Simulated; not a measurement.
# Tuning the hybrid under G0W0: BaZnPF (P4/nmm), part 2 of 2

Aim: G0W0 for BaZnPF (P4/nmm) as the exact-exchange fraction of the start is raised.

G0W0 on a series of starts, plane waves, PAW. Known limits of the many-body steps: not at the basis limit; d shell near the gap, gap tends to lie low; no spin-orbit coupling; coarse k mesh.

So far. Step 5 (Start PBE with 15 % screened exact exchange): Against the run with 4×4×2 mesh, 681 empty bands, screening to 150 eV, PAW set soft_1 files on PBE with 10 % screened exact exchange, the gap moves by +0.09 eV, while the start moved by +0.16 eV.

### 6. Start PBE with 60 % screened exact exchange

This step: G0W0 on PBE with a share 0.6 of screened exact exchange (omega 0.2078 1/A), plane waves, PAW; PAW set soft_1.

The input, input.yaml:

```yaml
crystal:
  lattice:
    - [4.15634, 0.0, 0.0]
    - [0.0, 4.15634, 0.0]
    - [0.0, 0.0, 9.45743]
  atoms:
    - { symbol: Ba, position: [0.5, 0.0, 0.33177] }
    - { symbol: Ba, position: [0.0, 0.5, 0.66823] }
    - { symbol: Zn, position: [0.5, 0.5, 0.0] }
    - { symbol: Zn, position: [0.0, 0.0, 0.0] }
    - { symbol: P, position: [0.0, 0.5, 0.1491] }
    - { symbol: P, position: [0.5, 0.0, 0.8509] }
    - { symbol: F, position: [0.5, 0.5, 0.5] }
    - { symbol: F, position: [0.0, 0.0, 0.5] }
kpoints:
  mp_grid: { grid: [4, 4, 2] }
hamiltonian:
  xc:
    exchange: pbe
    correlation: pbe
    exx: { coeff: 0.6, omega: 0.2078 }
  pseudopotentials: { kind: paw, paw: { folder: soft_1 } }
scf:
  occupations: { method: fixed }
gw:
  n_empty_bands: 681
  ecut_chi: 150.0
  qp_bands: [v2, c2]
  qp_kpoints: band_edges
  screening: { model: contour_deformation }
```

Started as:

```console
dft run input.yaml --threads 2 --pin off --max-ram 92160MiB --backend cuda --events-out ev --progress --plain --runs-dir out --devices 1 --max-vram 13GiB
```

Numbers of over 12 decimals in the logs are rounded to 6 here.

The program printed:

```text
GPUs: using 1 of 1 available (devices: 1).
[...]
GPU FFT provider: cuFFT
GPU libraries: cuBLAS 13.8.2, cuFFT 12.4.0, cuSOLVER 12.3.4
Crystal: 8 atoms, lattice volume = 163.379 Å³
Basis set: ecut = 420 eV, 3159 PW (Γ)
Bands: 42, of which v1, the nominal top of the filled ones, is band 34 counted from 1 (33 counted from 0)
Symmetry: 16 space group operations
[...]
k-points: 12 of 32
[...]
1    35      9.9509    -8.0706    -3.4101   -11.4555  0.8373     9.9256     9.9256  root
     1    36     10.7626    -6.9727    -3.4792   -10.4296  0.8387    10.7402    10.7402  root
[...]
11    33      4.4983   -15.3590     1.5346   -14.1303  0.8000     4.8031     4.8042  root
    11    34      4.4983   -15.3590     1.5346   -14.1303  0.8000     4.8031     4.8042  root
    11    35     11.8280    -7.3534    -3.5132   -10.8083  0.8368    11.7697    11.7697  root
    11    36     11.8280    -7.3534    -3.5132   -10.8083  0.8368    11.7697    11.7697  root
[key lines of the parts left out:]
Free energy (F): -21701.580170 eV
Fermi energy:    7.315034 eV
```

Elapsed: 2.8 min, on 1 × NVIDIA H100 80GB HBM3 (shared by 6 runs) with 2 threads of AMD EPYC 7R13 (Zen 3), shared host; peak memory 2.9 GiB.

This step gave:

- bands summed: 715
- RPA ε∞ on this mesh (eigenvalues): 3.201, 4.975, 4.975
- plane waves in the screening matrix: 675
- G0W0 gap on the mesh: 2.338 eV
- k of the valence top: 0, 0, 0
- k of the conduction bottom: 0, 0, 0
- starting gap on the mesh: 2.490 eV
- least direct G0W0 gap on the computed points: 2.338 eV

Against the run with 4×4×2 mesh, 681 empty bands, screening to 150 eV, PAW set soft_1 files on PBE with 15 % screened exact exchange, the gap moves by +0.76 eV, while the start moved by +1.58 eV.

### 7. Start PBE with 90 % screened exact exchange

This step: G0W0 on PBE with a share 0.9 of screened exact exchange (omega 0.2078 1/A), plane waves, PAW; PAW set soft_1.

input.yaml: that of step 6 with these lines changed.

```diff
@@ -20,3 +20,3 @@
     correlation: pbe
-    exx: { coeff: 0.6, omega: 0.2078 }
+    exx: { coeff: 0.9, omega: 0.2078 }
   pseudopotentials: { kind: paw, paw: { folder: soft_1 } }
```

The program printed:

```text
GPUs: using 1 of 1 available (devices: 1).
[...]
GPU FFT provider: cuFFT
GPU libraries: cuBLAS 13.8.2, cuFFT 12.4.0, cuSOLVER 12.3.4
Crystal: 8 atoms, lattice volume = 163.379 Å³
Basis set: ecut = 420 eV, 3159 PW (Γ)
Bands: 42, of which v1, the nominal top of the filled ones, is band 34 counted from 1 (33 counted from 0)
Symmetry: 16 space group operations
[...]
k-points: 12 of 32
[...]
1    35     10.4466    -7.5081    -3.2698   -10.5522  0.8577    10.2211    10.2208  root
     1    36     11.0283    -6.5055    -3.3289    -9.7114  0.8584    10.9053    10.9052  root
[...]
11    33      3.6622   -14.9557     1.3622   -14.4891  0.8228     4.5513     4.5579  root
    11    34      3.6622   -14.9557     1.3622   -14.4891  0.8228     4.5513     4.5579  root
    11    35     12.1438    -6.9633    -3.3520   -10.1255  0.8568    11.9543    11.9540  root
    11    36     12.1438    -6.9633    -3.3520   -10.1255  0.8568    11.9543    11.9540  root
[key lines of the parts left out:]
Free energy (F): -21715.888458 eV
Fermi energy:    6.649954 eV
```

Wall time 2.7 min (1 × NVIDIA H100 80GB HBM3 (shared by 6 runs) with 2 threads); peak memory 2.9 GiB; 3.3 min of CPU time.

Numbers from this step:

| Property | Result |
| --- | --- |
| bands summed | 715 |
| RPA ε∞ on this mesh (eigenvalues) | 2.848, 4.005, 4.005 |
| plane waves in the screening matrix | 675 |
| G0W0 gap on the mesh | 2.818 eV |
| k of the valence top | 0, 0, 0 |
| k of the conduction bottom | 0, 0, 0 |
| starting gap on the mesh | 3.631 eV |
| least direct G0W0 gap on the computed points | 2.818 eV |

Against the run with 4×4×2 mesh, 681 empty bands, screening to 150 eV, PAW set soft_1 files on PBE with 60 % screened exact exchange, the gap moves by +0.48 eV, while the start moved by +1.14 eV.

### 8. The series

All with 4×4×2 mesh, 681 empty bands, screening to 150 eV, PAW set soft_1 files. The hybrids mix exact exchange into PBE, at short range alone; the row at zero is PBE. Times are wall times on 1 × NVIDIA H100 80GB HBM3 (shared by 6 runs) with 2 threads of AMD EPYC 7R13 (Zen 3), shared host, good to a factor of about two.

```csv
exact-exchange fraction,starting gap (eV),G0W0 gap (eV),shift (eV),mean RPA ε∞,time
0,0.42,1.31,+0.89,8.22,37 s
0.05,0.58,1.40,+0.82,7.64,89 s
0.1,0.74,1.49,+0.75,7.14,1.9 min
0.15,0.91,1.58,+0.67,6.70,1.8 min
0.6,2.49,2.34,−0.15,4.38,2.8 min
0.9,3.63,2.82,−0.81,3.62,2.7 min
```

How the two edges are built up, in eV (the quasiparticle level is the starting level plus Σx plus Σc less Vxc):

```csv
run,edge,start,Σx,Σc,Vxc,Z,QP
PBE,valence top,8.49,-18.13,1.46,-16.05,0.75,7.86
PBE,conduction bottom,8.92,-9.24,-3.60,-13.10,0.78,9.18
PBE with 90 % screened exact exchange,valence top,6.65,-16.72,0.92,-16.39,0.84,7.24
PBE with 90 % screened exact exchange,conduction bottom,10.28,-7.16,-3.27,-10.21,0.86,10.06
```

For a hybrid start, Vxc holds its share of exact exchange.

### 9. Outcome

```
PBE                                   : start 0.42 eV, G0W0 1.31 eV
PBE with 5 % screened exact exchange  : start 0.58 eV, G0W0 1.40 eV
PBE with 10 % screened exact exchange : start 0.74 eV, G0W0 1.49 eV
PBE with 15 % screened exact exchange : start 0.91 eV, G0W0 1.58 eV
PBE with 60 % screened exact exchange : start 2.49 eV, G0W0 2.34 eV
PBE with 90 % screened exact exchange : start 3.63 eV, G0W0 2.82 eV
known limits                          : not at the basis limit; d shell near the gap, gap tends to lie low; no spin-orbit coupling; coarse k mesh
```

**Reading.** From 0 to 0.9 the starting gap changes by +3.21 eV and the G0W0 gap by +1.50 eV, while the mean ε∞ goes from 8.22 to 3.62. Bands and cutoff are finite, so the gap is not at the basis limit. The miss can reach some tenths of an eV and take either sign; the mesh is an error of its own. The 4×4×2 mesh is coarse for this cell (its supercell is 17 Å along the shortest edge). The RPA ε∞ on it, from the PBE start, is 4.51 and 10.07; such meshes misread the long-range screening, most where the gap is narrow. A d shell, filled or nearly so, lies near the gap. One-shot GW converges very slowly in bands there, not always from below, and on a semilocal start the gap tends to come out low; starts rich in exact exchange can overshoot instead. The many-body steps are scalar-relativistic: spin-orbit coupling is not in them.

[Paths, hosts, dates, memory and timing lines, banners, echoed tables and standing remarks are left out of the program output.]

[Logs are printed without paths, hosts, clocks, repeated set-up lines and the standing remarks that a program may print on its own settings, such as how far it seeks lower states.]

[Runs of the session that timed out or met a known fault of the program may be left out.]

[Cells called generated may have been cut or substituted from an entry of the Crystallography Open Database or the Materials Project.]

[Hosts, paths, dates, database ids (printed as entryN), source tags and the programs' standing remarks are cut or masked in the printed files.]
